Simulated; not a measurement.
# The interstitial O_i (void) in SiC (P6_3mc) at charge −1

One charge state (−1) of a interstitial in SiC (P6_3mc), run in a cell of 108 host atoms with 1 O put in.

Calculated with an electronic-structure code; plane-wave PAW DFT, r2SCAN; relaxation and single points of a defect supercell at fixed charge in a uniform background.

## (1) Set-up

The cell holds 109 atoms: 54 Si, 54 C and 1 O. Cell: a = 9.236 Å, b = 9.236 Å, c = 15.108 Å, α = 90.0°, β = 90.0°, γ = 120.0°. It derives from SiC (space group P6_3mc). Nearest the centre at fractional (0.111, 0.222, 0.437): O109 at 0.00 Å, Si5 at 2.01 Å, Si53 at 2.01 Å, Si17 at 2.01 Å, C8 at 2.01 Å, C56 at 2.01 Å, C20 at 2.01 Å, Si74 at 2.37 Å. The cell carries charge −1.

Known beforehand: the electronic dielectric constant, (7.09, 7.09, 7.35), and the static one, (10.43, 10.43, 10.95), computed on the host (DFPT, PBEsol, on the r2SCAN cell), and a cell off the functional's own equilibrium shifts the ionic part.

The cell's shortest repeat is 9.2 Å.

The run is spin-polarised, with the moment locked to 1 μB.

## (2) Relaxation, r2SCAN

Each atom starts 0.05 Å or so off its site in a random direction: a symmetric start keeps its symmetry, and would miss off-centre moves and Jahn–Teller distortions. Forces are taken at one point at (¼, ¼, ¼). The cell holds 1 electron more than the neutral one, with a uniform background that keeps it neutral on the whole. The electron count is odd, so at least one spin is unpaired; this run locks the moment at 1 μB.

The input, qm1_M1.relax/input.yaml:

```yaml
crystal:
  lattice:
    - [9.23599493, 0.0, 0.0]
    - [-4.61799746, 7.99860624, 0.0]
    - [0.0, 0.0, 15.1078644]
  atoms:
    - { symbol: Si, position: [0.11111111, 0.22222222, 0.8329854] }
    - { symbol: Si, position: [0.22222222, 0.11111111, 0.3329854] }
    - { symbol: Si, position: [0.22222222, 0.11111111, 0.66650102] }
    - { symbol: Si, position: [0.11111111, 0.22222222, 0.16650102] }
    - { symbol: Si, position: [0.0, 0.0, 0.49972248] }
[... 2 atom lines left out ...]
    - { symbol: C, position: [0.0, 0.0, 0.37436694] }
    - { symbol: C, position: [0.11111111, 0.22222222, 0.70799668] }
    - { symbol: C, position: [0.22222222, 0.11111111, 0.20799668] }
    - { symbol: C, position: [0.22222222, 0.11111111, 0.54152848] }
[... 2 atom lines left out ...]
    - { symbol: Si, position: [0.22222222, 0.44444444, 0.3329854] }
    - { symbol: Si, position: [0.22222222, 0.44444444, 0.66650102] }
[... 1 atom line left out ...]
    - { symbol: Si, position: [0.0, 0.33333333, 0.49972248] }
[... 2 atom lines left out ...]
    - { symbol: C, position: [0.0, 0.33333333, 0.37436694] }
[... 1 atom line left out ...]
    - { symbol: C, position: [0.22222222, 0.44444444, 0.20799668] }
    - { symbol: C, position: [0.22222222, 0.44444444, 0.54152848] }
[... 2 atom lines left out ...]
    - { symbol: Si, position: [0.22222222, 0.77777778, 0.3329854] }
[... 2 atom lines left out ...]
    - { symbol: Si, position: [0.0, 0.66666667, 0.49972248] }
[... 2 atom lines left out ...]
    - { symbol: C, position: [0.0, 0.66666667, 0.37436694] }
[... 2 atom lines left out ...]
    - { symbol: C, position: [0.22222222, 0.77777778, 0.54152848] }
[... 2 atom lines left out ...]
    - { symbol: Si, position: [0.55555556, 0.11111111, 0.3329854] }
[... 2 atom lines left out ...]
    - { symbol: Si, position: [0.33333333, 0.0, 0.49972248] }
[... 2 atom lines left out ...]
    - { symbol: C, position: [0.33333333, 0.0, 0.37436694] }
[... 2 atom lines left out ...]
    - { symbol: C, position: [0.55555556, 0.11111111, 0.54152848] }
[... 2 atom lines left out ...]
    - { symbol: Si, position: [0.55555556, 0.44444444, 0.3329854] }
[... 2 atom lines left out ...]
    - { symbol: Si, position: [0.33333333, 0.33333333, 0.49972248] }
[... 2 atom lines left out ...]
    - { symbol: C, position: [0.33333333, 0.33333333, 0.37436694] }
[... 2 atom lines left out ...]
    - { symbol: C, position: [0.55555556, 0.44444444, 0.54152848] }
[... 2 atom lines left out ...]
    - { symbol: Si, position: [0.55555556, 0.77777778, 0.3329854] }
[... 2 atom lines left out ...]
    - { symbol: Si, position: [0.33333333, 0.66666667, 0.49972248] }
[... 2 atom lines left out ...]
    - { symbol: C, position: [0.33333333, 0.66666667, 0.37436694] }
[... 2 atom lines left out ...]
    - { symbol: C, position: [0.55555556, 0.77777778, 0.54152848] }
[... 2 atom lines left out ...]
    - { symbol: Si, position: [0.88888889, 0.11111111, 0.3329854] }
    - { symbol: Si, position: [0.88888889, 0.11111111, 0.66650102] }
[... 1 atom line left out ...]
    - { symbol: Si, position: [0.66666667, 0.0, 0.49972248] }
[... 2 atom lines left out ...]
    - { symbol: C, position: [0.66666667, 0.0, 0.37436694] }
[... 1 atom line left out ...]
    - { symbol: C, position: [0.88888889, 0.11111111, 0.20799668] }
    - { symbol: C, position: [0.88888889, 0.11111111, 0.54152848] }
[... 2 atom lines left out ...]
    - { symbol: Si, position: [0.88888889, 0.44444444, 0.3329854] }
[... 2 atom lines left out ...]
    - { symbol: Si, position: [0.66666667, 0.33333333, 0.49972248] }
[... 2 atom lines left out ...]
    - { symbol: C, position: [0.66666667, 0.33333333, 0.37436694] }
[... 2 atom lines left out ...]
    - { symbol: C, position: [0.88888889, 0.44444444, 0.54152848] }
[... 2 atom lines left out ...]
    - { symbol: Si, position: [0.88888889, 0.77777778, 0.3329854] }
[... 2 atom lines left out ...]
    - { symbol: Si, position: [0.66666667, 0.66666667, 0.49972248] }
[... 2 atom lines left out ...]
    - { symbol: C, position: [0.66666667, 0.66666667, 0.37436694] }
[... 2 atom lines left out ...]
    - { symbol: C, position: [0.88888889, 0.77777778, 0.54152848] }
[... 1 atom line left out ...]
    - { symbol: O, position: [0.111111, 0.222222, 0.437048] }
  host:
    repeats: [3, 3, 1]
    atoms:
      - { symbol: Si, position: [0.33333333, 0.66666667, 0.8329854] }
      - { symbol: Si, position: [0.66666667, 0.33333333, 0.3329854] }
      # ... 10 more atoms of the perfect host
total_charge: -1
basis:
  ecutwfc: 500
  xc_grid: 2
hamiltonian:
  xc: r2scan
  pseudopotentials: { kind: paw, paw: { folder: soft_1 } }
kpoints:
  mp_grid: { grid: [1, 1, 1], shift: [0.25, 0.25, 0.25] }
magnetization:
  spin_polarized: true
  initial_magnetization: 1
  spin_locking: { lock_magnetization: hard }
scf:
  occupations: { method: fixed }
  max_iter: 100
output:
  forces: true
  charged_corrections:
    epsilon: [7.09, 7.09, 7.35]
    static_epsilon: [10.43, 10.43, 10.95]
    defect_position: [0.111111, 0.222222, 0.437048]
relax:
  f_tol: 0.02
  max_steps: 80
  random_displacement: { amplitude: 0.05, seed: 5130 }
checkpoint:
  write: "../qm1_M1.relax.run"
  compress: false
  write_wavefunctions: true
  write_every: 100000
```

The run is started by

```console
$ dft run input.yaml --threads 4 --pin off --max-ram 15073MiB --backend cpu --events-out ev --progress --plain --runs-dir out
```

Numbers of over 12 decimals in the logs are rounded to 6 here.

Output:

```text
[... repeated set-up lines and file paths are left out, and long positions are rounded to six places ...]
Warning: This run holds its total moment fixed (magnetization.spin_locking.lock_magnetization: hard) and mixes its density by anderson or broyden (scf.mixing.algorithm, typed or taken by auto). [...]
Engine: dft, aarch64-unknown-linux-gnu
Pseudopotentials: kind: paw
Pseudopotential: Si, paw, valence charge 4, recommended cutoff 500 eV (meta_gga), soft_1/Si.paw
Pseudopotential: C, paw, valence charge 4, recommended cutoff 500 eV (meta_gga), soft_1/C.paw
Pseudopotential: O, paw, valence charge 6, recommended cutoff 500 eV (meta_gga), soft_1/O.paw
Functional definition: r2SCAN
  parameter k0 = 0.174
  parameter k1 = 0.065
  parameter a1 = 4.9479
  exchange = r2scan_x(k0 = k0, k1 = k1, a1 = a1)
  correlation = r2scan_c
Crystal: 109 atoms, lattice volume = 1116.095 Å³
Basis set: ecut = 500 eV, 28399 PW (Γ), exchange–correlation on 144×144×240 points (8 copies of the dense FFT grid, shifted against one another)
Bands: 329, of which v1, the nominal top of the filled ones, is band 220 counted from 1 (219 counted from 0)
Symmetry: 1 space group operations
k-points: 1
Non-local potential: Si, projectors of the file, l = 0: 2, l = 1: 2, l = 2: 1
Non-local potential: C, projectors of the file, l = 0: 2, l = 1: 2, l = 2: 1
Non-local potential: O, projectors of the file, l = 0: 2, l = 1: 2, l = 2: 1
PAW form: soft (Blöchl's): semilocal exchange-correlation on the pseudo side does not see the compensation charge
PAW frozen core: Si, regenerated for the run's functional (the file was generated under x = pbe(κ = 0.804, μ = 0.219515), c = pbe(β = 0.066725))
PAW frozen core: C, regenerated for the run's functional (the file was generated under x = pbe(κ = 0.804, μ = 0.219515), c = pbe(β = 0.066725))
PAW frozen core: O, regenerated for the run's functional (the file was generated under x = pbe(κ = 0.804, μ = 0.219515), c = pbe(β = 0.066725))
PAW one-centre angular grid: Si, 302 points (default); XC on 160 Gauss nodes
PAW one-centre angular grid: C, 302 points (default); XC on 219 of its mesh's 2255 points in the sphere
PAW one-centre angular grid: O, 302 points (default); XC on 160 Gauss nodes
Initial density: superposition of atomic densities (chi_scale 0.1, normalization cell, long waves kept (reshape's long-wave potential 0.69 eV rms))
Starting moments: Σ|m| = 1 μB on 109 of 109 sites
Initial wavefunctions: pseudopotential atomic-orbital guess
Functional: x = r2scan, c = r2scan; τ floored in thin density (d = 2e-4 eV/Å³)
SCF iter   1: F=—  HF=-48760.329516 eV  |F-HF|=—  |Δ(HF+E_count)|=         —  Δρ=8.01e-2 (↑7.91e-2 ↓8.01e-2)  dr2=4.44e2  dr2_τ=8.17e0  dr2_m=8.56e-3  M=1.000 μB ∫|m|=1.001 μB  β_m=1.20  ethr=3.10e-3  ⟨swp⟩=5.0  Hψ=2248  notcnv=0  defer=210
preconditioner: auto → Resta (q_TF=auto, 2.335 Å⁻¹)  ε∞=3.9  [insulator: Δε(μ)=0.087 eV  Ē_g=13.673 eV  n_scr=244 (ndim 8)  ℏωp=23.3 eV  f_vac=0.000  ε∞_Penn≈3.9]
spin=Collinear: Resta preconditioning applied to the charge; magnetization (m = ρ↑ − ρ↓) channel mixes plain (no charge-response kernel on spin).
SCF iter   2: F=—  HF=-48703.169424 eV  |F-HF|=—  |Δ(HF+E_count)|=    5.72e1  Δρ=4.85e-2 (↑4.85e-2 ↓4.75e-2)  dr2=1.22e2  dr2_τ=1.77e0  dr2_m=2.49e-2  M=1.000 μB ∫|m|=1.047 μB  β_m=1.20  ethr=3.10e-3  ⟨swp⟩=4.0  Hψ=1587  notcnv=0  defer=213  κ⁻¹=1.0e0(r=1)
SCF iter   3: F=—  HF=-48685.996041 eV  |F-HF|=—  |Δ(HF+E_count)|=    1.72e1  Δρ=2.99e-2 (↑2.99e-2 ↓2.92e-2)  dr2=4.23e1  dr2_τ=1.77e-1  dr2_m=1.82e-1  M=1.000 μB ∫|m|=1.131 μB  β_m=1.20  ethr=3.10e-3  ⟨swp⟩=4.0  Hψ=1137  notcnv=0  defer=213  κ⁻¹=5.9e-2(r=2)
SCF iter   4: F=—  HF=-48681.439757 eV  |F-HF|=—  |Δ(HF+E_count)|=    4.56e0  Δρ=1.51e-2 (↑1.51e-2 ↓1.27e-2)  dr2=6.05e0  dr2_τ=5.87e-2  dr2_m=1.38e-1  M=1.000 μB ∫|m|=1.447 μB  β_m=1.20  ethr=3.10e-3  ⟨swp⟩=4.0  Hψ=1146  notcnv=0  defer=213  κ⁻¹=5.6e-3(r=3)
SCF iter   5: F=—  HF=-48681.858376 eV  |F-HF|=—  |Δ(HF+E_count)|=   4.19e-1  Δρ=8.73e-3 (↑8.59e-3 ↓8.73e-3)  dr2=1.99e0  dr2_τ=1.21e-2  dr2_m=3.17e-3  M=1.000 μB ∫|m|=1.224 μB  β_m=1.20  ethr=1.38e-3  ⟨swp⟩=3.0  Hψ=903  notcnv=0  defer=215  κ⁻¹=1.6e-3(r=4)
SCF iter   6: F=—  HF=-48682.209573 eV  |F-HF|=—  |Δ(HF+E_count)|=   3.51e-1  Δρ=3.99e-3 (↑3.99e-3 ↓3.36e-3)  dr2=4.93e-1  dr2_τ=4.77e-3  dr2_m=5.74e-3  M=1.000 μB ∫|m|=1.184 μB  β_m=1.20  ethr=4.53e-4  ⟨swp⟩=3.0  Hψ=1011  notcnv=0  defer=215  κ⁻¹=3.0e-4(r=5)
SCF iter   7: F=—  HF=-48682.218549 eV  |F-HF|=—  |Δ(HF+E_count)|=   8.98e-3  Δρ=1.21e-3 (↑1.21e-3 ↓9.90e-4)  dr2=5.69e-2  dr2_τ=4.64e-4  dr2_m=8.52e-4  M=1.000 μB ∫|m|=1.183 μB  β_m=1.20  ethr=1.12e-4  ⟨swp⟩=3.0  Hψ=1008  notcnv=0  defer=215  κ⁻¹=8.5e-5(r=6)
SCF iter   8: F=—  HF=-48682.218381 eV  |F-HF|=—  |Δ(HF+E_count)|=   1.68e-4  Δρ=4.84e-4 (↑4.75e-4 ↓4.84e-4)  dr2=6.16e-3  dr2_τ=4.81e-5  dr2_m=4.56e-5  M=1.000 μB ∫|m|=1.188 μB  β_m=1.20  ethr=1.30e-5  ⟨swp⟩=3.5  Hψ=1012  notcnv=0  defer=215  κ⁻¹=4.8e-6(r=7)
SCF iter   9: F=—  HF=-48682.219317 eV  |F-HF|=—  |Δ(HF+E_count)|=   9.36e-4  Δρ=2.69e-4 (↑2.68e-4 ↓2.69e-4)  dr2=1.63e-3  dr2_τ=1.28e-5  dr2_m=1.65e-5  M=1.000 μB ∫|m|=1.186 μB  β_m=1.20  ethr=1.40e-6  ⟨swp⟩=2.0  Hψ=893  notcnv=0  defer=215  κ⁻¹=1.7e-6(r=8)
SCF iter  10: F=—  HF=-48682.220076 eV  |F-HF|=—  |Δ(HF+E_count)|=   7.59e-4  Δρ=8.66e-5 (↑8.66e-5 ↓8.04e-5)  dr2=3.01e-4  dr2_τ=2.10e-6  dr2_m=7.34e-6  M=1.000 μB ∫|m|=1.186 μB  β_m=1.20  ethr=3.71e-7  ⟨swp⟩=2.0  Hψ=890  notcnv=0  defer=215  κ⁻¹=2.0e-6(r=8)
SCF iter  11: F=—  HF=-48682.220142 eV  |F-HF|=—  |Δ(HF+E_count)|=   6.65e-5  Δρ=2.77e-5 (↑2.63e-5 ↓2.77e-5)  dr2=3.07e-5  dr2_τ=1.70e-7  dr2_m=7.30e-7  M=1.000 μB ∫|m|=1.186 μB  β_m=1.20  ethr=6.86e-8  ⟨swp⟩=2.0  Hψ=889  notcnv=0  defer=215  κ⁻¹=7.3e-7(r=8)
SCF iter  12: F=-48682.220144 eV  HF=-48682.220145 eV  |F-HF|=7.55e-7  |Δ(HF+E_count)|=   2.66e-6  Δρ=1.58e-5 (↑1.42e-5 ↓1.58e-5)  dr2=5.50e-6  dr2_τ=4.94e-8  dr2_m=1.57e-7  M=1.000 μB ∫|m|=1.186 μB  ethr=2.28e-9  ⟨swp⟩=4.0  Hψ=1795  notcnv=0
SCF 1 converged in 12 iterations: F = -48682.220144 eV  dr2 = 5.50e-6
  greatest PAW one-centre occupation: 0.904 electrons in one spin orbital (limit 2), on the O atom at site 108 (counted from 0), in its partial waves of l = 0
relax step   1: F+E_penalty+E_count = -48682.22014421 eV  Δ(F+E_penalty+E_count) = +0.000e0 eV  max|allowed force component| = 3.866e0 eV/Å  Δτ_max = 0.0000 Å  (12 SCF iters, dr2 threshold 1.00e-5 eV, accepted)
[... the SCF cycles and remarks between the steps are left out from here to the last step ...]
[...]
SCF iter   4: F=—  HF=-48688.201333 eV  |F-HF|=—  |Δ(HF+E_count)|=   5.27e-5  Δρ=6.22e-5 (↑6.22e-5 ↓5.68e-5)  dr2=8.44e-5  dr2_τ=6.88e-7  dr2_m=1.28e-6  M=1.000 μB ∫|m|=1.174 μB  β_m=1.20  ethr=1.06e-7  ⟨swp⟩=2.0  Hψ=890  notcnv=0  defer=212  κ⁻¹=1.1e-2(r=3)
SCF iter   5: F=—  HF=-48688.200850 eV  |F-HF|=—  |Δ(HF+E_count)|=   4.84e-4  Δρ=3.07e-5 (↑2.20e-5 ↓3.07e-5)  dr2=1.48e-5  dr2_τ=2.07e-7  dr2_m=9.45e-7  M=1.000 μB ∫|m|=1.174 μB  β_m=1.20  ethr=1.92e-8  ⟨swp⟩=2.0  Hψ=889  notcnv=0  defer=208  κ⁻¹=3.8e-3(r=4)
SCF iter   6: F=—  HF=-48688.200855 eV  |F-HF|=—  |Δ(HF+E_count)|=   5.53e-6  Δρ=1.19e-5 (↑8.41e-6 ↓1.19e-5)  dr2=2.63e-6  dr2_τ=3.36e-8  dr2_m=1.93e-7  M=1.000 μB ∫|m|=1.174 μB  β_m=1.20  ethr=3.38e-9  ⟨swp⟩=2.0  Hψ=889  notcnv=0  defer=208  κ⁻¹=8.2e-4(r=5)
SCF iter   7: F=—  HF=-48688.200856 eV  |F-HF|=—  |Δ(HF+E_count)|=   9.25e-7  Δρ=5.56e-6 (↑5.56e-6 ↓5.38e-6)  dr2=7.96e-7  dr2_τ=6.07e-9  dr2_m=3.61e-9  M=1.000 μB ∫|m|=1.174 μB  β_m=1.20  ethr=5.98e-10  ⟨swp⟩=2.5  Hψ=891  notcnv=0  defer=208  κ⁻¹=1.5e-4(r=6)
SCF iter   8: F=—  HF=-48688.200856 eV  |F-HF|=—  |Δ(HF+E_count)|=   2.40e-7  Δρ=2.44e-6 (↑2.36e-6 ↓2.44e-6)  dr2=1.36e-7  dr2_τ=1.67e-9  dr2_m=7.45e-10  M=1.000 μB ∫|m|=1.174 μB  β_m=1.20  ethr=1.81e-10  ⟨swp⟩=2.0  Hψ=889  notcnv=0  defer=208  κ⁻¹=2.0e-5(r=7)
SCF iter   9: F=-48688.200856 eV  HF=-48688.200856 eV  |F-HF|=9.86e-9  |Δ(HF+E_count)|=   5.55e-8  Δρ=7.96e-7 (↑7.96e-7 ↓7.30e-7)  dr2=1.36e-8  dr2_τ=2.62e-10  dr2_m=3.53e-10  M=1.000 μB ∫|m|=1.174 μB  ethr=2.28e-11  ⟨swp⟩=4.0  Hψ=1835  notcnv=0
SCF 16 converged in 9 iterations: F = -48688.200856 eV  dr2 = 1.36e-8
relax step  16: F+E_penalty+E_count = -48688.20085647 eV  Δ(F+E_penalty+E_count) = -5.572e-4 eV  max|allowed force component| = 9.754e-3 eV/Å  Δτ_max = 0.0113 Å  (9 SCF iters, accepted)
NSCF: frozen V_eff on 1 k-points
the band table was solved once a step of the walk had ended and its energy, with any forces and stress, was formed, with the checks that follow a solve (3478 applications of the Hamiltonian). They found nothing against the state; [...]
iter 1 solved again at ethr=3.09e-12 eV; its pass at ethr=3.10e-3 eV (dr2=1.36e-8 eV) is discarded
SCF iter   1: F=—  HF=-48688.200856 eV  |F-HF|=—  |Δ(HF+E_count)|=         —  Δρ=7.96e-7 (↑7.96e-7 ↓7.30e-7)  dr2=1.36e-8  dr2_τ=2.62e-10  dr2_m=3.54e-10  M=1.000 μB ∫|m|=1.174 μB  β_m=1.20  ethr=3.09e-12  ⟨swp⟩=1.0  Hψ=1830  notcnv=0
SCF iter   2: F=-48688.200856 eV  HF=-48688.200856 eV  |F-HF|=5.86e-9  |Δ(HF+E_count)|=   5.42e-9  Δρ=5.57e-7 (↑5.57e-7 ↓5.54e-7)  dr2=7.69e-9  dr2_τ=8.66e-11  dr2_m=1.27e-11  M=1.000 μB ∫|m|=1.174 μB  ethr=3.09e-12  ⟨swp⟩=2.5  Hψ=1107  notcnv=0
SCF 17 converged in 2 iterations: F = -48688.200856 eV  dr2 = 7.69e-9
NSCF: frozen V_eff on 1 k-points
the band table was solved once a step of the walk had ended and its energy, with any forces and stress, was formed, with the checks that follow a solve (2118 applications of the Hamiltonian). They found nothing against the state; [...]
SCF converged after 2 iterations
Stability not checked: this state was not tested for a lower state beside it, because the mixer in use, unlike msr1, does not test its closes by its own steps (another_mixer; see scf.mixing.algorithm and scf.lower_state_search)
Magnetization: 1.0000 μB (220.0000 up, 219.0000 down)
Absolute magnetization: 1.1764 μB (∫|ρ↑−ρ↓|, with the PAW one-centre terms)
Spin contamination: 0.0051 ħ² per cell (⟨S²⟩ above its minimum at these occupations)
Per-site moments (μB) at R_I (Å): [(6.330132194226394e-5, 0.775092), (2.8402398329790474e-5, 0.778758), (5.790541757553909e-5, 0.752759), [... 106 left out ...]
Free energy (F): -48688.200856 eV
Harris-Foulkes:  -48688.200856 eV  (|F-HF|=5.86e-9)
Internal energy: -48688.200856 eV  (E = F + TS)
E sigma→0 (E₀):  -48688.200856 eV
Fermi energy:    9.500671 (↑ 9.461670, ↓ 9.500671) eV
--- Per-component energies (eV) ---
  E_band       = 1400.216256
  E_kinetic    = 7417.978449
  E_local      = -5687.406324  (includes V_loc(G=0)·N_el)
  E_nonlocal   = 2437.388675
  E_hartree    = 1984.470217
  E_xc         = -5565.289831
  E_vxc        = -6487.758102  (∫ρ·V_xc dr)
  E_paw        = -33641.696637  (= ΣΔE_a)
  E_vpaw       = -552.664949  (= ΣTr[D̂ρ^β])
  E_aug_tail   = 0.001070  (compensation charges beyond the density's cutoff)
  E_vtau       = 303.736821  (kinetic-family band-sum trace: ∫τ·v_τ [+ j·A + Jᵃ·Aᵃ] dr)
  E_ewald      = -15628.149356
  E_core_change = -5.497118  (= ΣΔE_core)
  E_smearing   = -0.000000  (= −TS)
  E_closure    = -0.000000  (closes the sum)
  E_deformation_potential = -18.169741  (in the stress; not in F)
  Σ components = -48688.200856   (vs F -48688.200856, Δ=0.00e0)
--- Forces (eV/Å), atoms counted from 1 ---
  atom   1  Si     0.00134872    -0.00045601    -0.00057072
  atom   2  Si    -0.00114220     0.00010191     0.00196689
  [... 2 atoms left out ...]
  atom   5  Si     0.00090401    -0.00677820    -0.00251664
  [... 2 atoms left out ...]
  atom   8  C      0.00314799     0.00007311     0.00130210
  [... 5 atoms left out ...]
  atom  14  Si    -0.00004524    -0.00130755     0.00102052
  [... 2 atoms left out ...]
  atom  17  Si    -0.00052533     0.00193006     0.00102211
  [... 2 atoms left out ...]
  atom  20  C      0.00077309     0.00312746    -0.00169741
  [... 32 atoms left out ...]
  atom  53  Si     0.00974334     0.00670859    -0.00859809
  [... 2 atoms left out ...]
  atom  56  C     -0.00414860    -0.00244641     0.00868374
  [... 17 atoms left out ...]
  atom  74  Si    -0.00038846    -0.00060490    -0.00411768
  [... 34 atoms left out ...]
  atom 109  O     -0.00906900    -0.00386493     0.00799495
  max |Σ_I F_I| component: 3.94e-2 eV/Å
--- Charged-cell corrections in eV (Makov–Payne, q = -1.000 e, ε = [10.430, 10.430, 10.950]) ---
  F (periodic)     = -48688.200856  (uncorrected; the corrections below are reported, never added to it)
  E_corr1          = +0.166523  (monopole, q²α_M/2ε̄L, of the cell on which ε is isotropic)
  F Makov-Payne    = -48688.034334  (F + E_corr1; no measured alignment; for a localised charge, not one spread in a band: unchecked)
  no potential alignment in this run, which stands beside a crystal: run the host's input off dft write-host-input, and read the two finished runs by dft place-levels (neither reads a slab, a wire or a sheet, whose cell leaves a vacuum)
--- Band table (eV) ---
  k-point 0 ↑: bands = ["-12.4195", "-6.4191", "-6.0684", "-5.9507", [... 321 left out ...] "18.1920", "18.2256", "18.2700", "18.3127"]
  k-point 0 ↓: bands = ["-11.8189", "-6.4157", "-6.0538", "-5.9476", [... 321 left out ...] "18.2013", "18.2341", "18.2763", "18.3234"]
--- Relaxed structure (16 steps of the walk, 12 accepted, 0 SCFs on fresh bases) ---
  F+E_penalty+E_count = -48688.20085647 eV   max|allowed force component| = 9.754e-3 eV/Å
  atoms:
    - { symbol: Si, position: [0.112122, 0.222668, 0.832736] }
    - { symbol: Si, position: [0.219204, 0.109618, 0.332184] }
    [... 2 atoms left out ...]
    - { symbol: Si, position: [0.007097, 0.007085, 0.497790] }
    [... 2 atoms left out ...]
    - { symbol: C, position: [-0.006435, -0.008964, 0.369984] }
    [... 5 atoms left out ...]
    - { symbol: Si, position: [0.219076, 0.445344, 0.332261] }
    [... 2 atoms left out ...]
    - { symbol: Si, position: [0.006384, 0.335867, 0.497632] }
    [... 2 atoms left out ...]
    - { symbol: C, position: [-0.006301, 0.339143, 0.370069] }
    [... 32 atoms left out ...]
    - { symbol: Si, position: [0.316699, 0.326045, 0.501040] }
    [... 2 atoms left out ...]
    - { symbol: C, position: [0.332582, 0.334593, 0.371812] }
    [... 17 atoms left out ...]
    - { symbol: Si, position: [0.888453, 0.112215, 0.332362] }
    [... 34 atoms left out ...]
    - { symbol: O, position: [0.099747, 0.217541, 0.468171] }
```

It took 22 min on 4 threads of Arm Neoverse V1, shared host; peak memory 5.3 GiB.

(Continued in part 2 of 2.)

[Logs are printed without paths, hosts, clocks, repeated set-up lines and the standing remarks that a program may print on its own settings, such as how far it seeks lower states.]

[Hosts, paths, dates, database ids (printed as entryN), source tags and the programs' standing remarks are cut or masked in the printed files.]

[A defect's name tells the site on which it was built; relaxed atoms can leave that site.]

[For some hosts the program warned that the k-mesh of the response run may be too coarse for force constants and the static dielectric constant; such warnings are not shown here.]
